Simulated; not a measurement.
# MnTlF3: exchange against strain, a fit and a prediction

How does one exchange coupling of MnTlF3 follow strain? One row of the series is withheld as a test of the fit.

Method: PBEsol with U = 4 eV on Mn d; plane-wave spin-polarised DFT, collinear, PAW, exchange couplings from one run's states; PAW set soft_1.

## Step 1: The starting structure

Symmetry: Cm, No. 8, monoclinic system. The conventional cell has a = 5.991 Å, b = 5.990 Å, c = 4.234 Å, α = 90.00°, β = 90.03°, γ = 90.00°. Nearest to Mn lie 6 F at 2.12 Å. Nearest to Tl lie 12 F at 2.96 to 3.03 Å. Nearest to F lie 2 Mn at 2.12 Å. F has 2 Mn at 2.12 Å nearest. Farther neighbours and most contacts between anions are not listed.

## Step 2: The reference run

The input, input.yaml:

```yaml
crystal:
  lattice:
    - [5.9905769958, -5.990187503, 0.0]
    - [5.9905769958, 0.0, 0.0]
    - [2.9934303453, -2.9950937515, 4.2336875318]
  atoms:
    - { symbol: Mn, position: [0.755955265, 0.4977693, 0.48808947], spin: 4.2 }
    - { symbol: Mn, position: [0.255955265, 0.4977693, 0.48808947], spin: -4.2 }
    - { symbol: Tl, position: [0.5046616, 0.99551631, 0.9906768] }
    - { symbol: Tl, position: [0.0046616, 0.99551631, 0.9906768] }
    - { symbol: F, position: [0.007066185, 0.49752358, 0.48642039] }
    - { symbol: F, position: [0.507066185, 0.49752358, 0.48642039] }
    - { symbol: F, position: [0.50616307, 0.50078372, 0.98767386] }
    - { symbol: F, position: [0.00616307, 0.50078372, 0.98767386] }
    - { symbol: F, position: [0.506513425, 0.99807634, 0.48642039] }
    - { symbol: F, position: [0.006513425, 0.99807634, 0.48642039] }
magnetization:
  spin_polarized: true
kpoints:
  mp_grid: { grid: [3, 6, 6] }
  band_path:
    path:
      - [0.0, 0.0, 0.0]
      - [-0.7502379901, 0.0, -0.3751189951]
      - [-0.2497620099, 0.0, -0.6248810049]
      - [0.0, 0.0, -0.5]
      - [0.0, 0.0, 0.0]
      - [-0.5, -0.5, -0.5]
      - [-0.9998447627, -0.5, -0.7499223814]
    npoints: 11
hamiltonian:
  xc: pbesol
  hubbard:
    sites: [{ species: Mn, l: d, u_eff: 4.0, starting_ns: occupation_matrices }]
    projectors: ortho-atomic
  pseudopotentials: { kind: paw, paw: { folder: soft_1 }, xc_functional: pbe }
scf:
  occupations: { method: fermi_dirac, width: 0.05 }
  lower_state_search: "off"
output:
  write_bands: true
  eigenstates:
    nscf_kmesh: { grid: [3, 6, 6] }
    top_band: c98
    exchange_couplings: { magnetic: [{ species: Mn }] }
checkpoint:
  read: ground.run
```

Launch:

```bash
$ dft run input.yaml --threads 4 --pin off --max-ram 8192MiB --backend cpu --events-out ev --progress --plain --runs-dir out
```

Numbers of over 12 decimals in the logs are rounded to 6 here.

The program printed:

```text
[...]
k-point 1 ↑: bands = [... 45 lower, 4.4809, 4.5351, 5.8974, 5.9167, 11.6984, 11.6991, 11.8263, 12.0409, ... 11 higher]
  k-point 2 ↑: bands = [... 45 lower, 4.7379, 5.0744, 5.7555, 5.8983, 10.1952, 11.0904, 11.0912, 12.1137, ... 11 higher]
  k-point 33 ↓: bands = [... 45 lower, 5.0105, 5.2236, 5.8784, 5.9597, 10.5083, 10.7341, 11.4701, 11.9420, ... 11 higher]
Occupation matrices written to <dir>
[key lines of the parts left out:]
SCF converged after 13 iterations
Magnetization: 0.0000 μB (49.0000 up, 49.0000 down)
Free energy (F): -35138.215186 eV
Fermi energy:    7.783819 eV
```

Elapsed: 3.2 min, on 4 threads of AMD EPYC 9R14 (Zen 4), shared host; peak memory 2.2 GiB.

The state is antiferromagnetic, the couplings are taken by the formula for constrained moments, and E = −Σ J_ij e_i·e_j over ordered pairs of unit vectors. The series follows the Mn–Mn pairs at 4.24 Å that are the strongest in this run (other pairs at that distance have -1.73 to -1.73 meV and are not followed). The other runs scale the cell and the atoms with it by 1 + ε, without relaxing, and converge the same order anew.

## Step 3: The series

| strain ε (%) | J (meV) | mean-field temperature (K) | largest moment (μB) | cheapest rotation on the mesh | gap |
| --- | --- | --- | --- | --- | --- |
| -4 | -3.504 | 160 | 4.10 | not negative | open |
| -2 | -2.539 | 116 | 4.16 | not negative | open |
| -1 | -2.125 | 96.8 | 4.19 | not negative | open |
| 0 | -2.019 | 86.0 | 4.21 | not negative | open |
| +1 | -1.719 | 72.3 | 4.24 | not negative | open |
| +2 | ? | ? | ? | ? | ? |
| +4 | -1.006 | 40.0 | 4.31 | not negative | open |

The cheapest rotation is the lowest energy of a small turn of the moments; a negative one marks a state that is not the lowest by its couplings. Wanted: J at strain ε = +2 %.

## Step 4: The fit

J is a net of several terms, and no law is assured; as a first guess try a power of the distance, |J| ∝ d^(−n), a straight line of ln|J| against ln(1 + ε): ln|J| = a + b ln(1 + ε), with n = −b.

| x = ln(1 + ε) | y = ln\|J\| | x − x̄ | y − ȳ | fit |
| --- | --- | --- | --- | --- |
| -0.04082 | 1.254 | -0.0372 | 0.556 | 1.263 |
| -0.02020 | 0.9318 | -0.0166 | 0.233 | 0.9496 |
| -0.01005 | 0.7538 | -0.00640 | 0.0555 | 0.7954 |
| 0 | 0.7026 | 0.00365 | 0.00431 | 0.6429 |
| 0.009950 | 0.5417 | 0.0136 | -0.157 | 0.4918 |
| 0.03922 | 0.005982 | 0.0429 | -0.692 | 0.04750 |

With x̄ = -0.003651 and ȳ = 0.6983, least squares gives b = Σ(x − x̄)(y − ȳ)/Σ(x − x̄)² = -15.18 and a = ȳ − b x̄ = 0.6429. At x = 0.01980 the line gives y = 0.3423, so J = -1.41 meV.

## Step 5: What came out

| Item | Value |
| --- | --- |
| J predicted by the fit | -1.41 meV |
| J of the withheld run | -1.45 meV |
| mean-field temperature of the withheld run | 59.8 K |
| largest moment of the withheld run | 4.26 μB |
| its cheapest rotation and gap | not negative, open |

What this shows: The fit predicts -1.41 meV, and the withheld run gave -1.45 meV: a miss of 2.6 %. The line holds the rows used within 6 % of J. No exponent is read from so poor a fit. At -4, -2 and -1 another pair is stronger than the one followed.

To bear in mind: Leaving out the upper third of the empty bands moves the rigid couplings by up to 10 % in these runs, a measure of how firm the rows are. Computed site moments are counted inside spheres whose size follows the cell. Atoms were strained with the cell and not relaxed. Temperatures are mean-field values for classical spins, which lie above the model's own transition. Against total energies, these couplings put the other orders at 7.5 meV («antiferro q=(0,1/2,1/2) +−», self-consistent 6.1), 16 meV («antiferro q=(0,0,1/2) +−», self-consistent 13) and 23 meV («ferro +», self-consistent 21) a magnetic atom above «antiferro q=(1/2,1/2,1/2) +−» (free energies at a smearing of 0.05 eV; pairs out to 10.4 Å, the last 1 Å of which moves the sums by up to 0.033 meV; q in fractions of the reciprocal vectors of the smallest cell). The cell is a computed entry of a database, at its computed volume; whether it is the phase that this substance takes at low temperature was not checked, so the results belong to this structure alone. The program's own search for lower states was off in the run that this rests on.

[Logs and program files are shortened in this print: banners, set-up blocks, solver, clock and traceback lines can be left out without a mark of their own.]

[Logs are printed without paths, hosts, clocks, repeated set-up lines and the standing remarks that a program may print on its own settings, such as how far it seeks lower states.]

[Hosts, paths, dates, database ids (printed as entryN), source tags and the programs' standing remarks are cut or masked in the printed files.]

[Where a cell is said to come from a database of computed structures, the database is the Materials Project.]
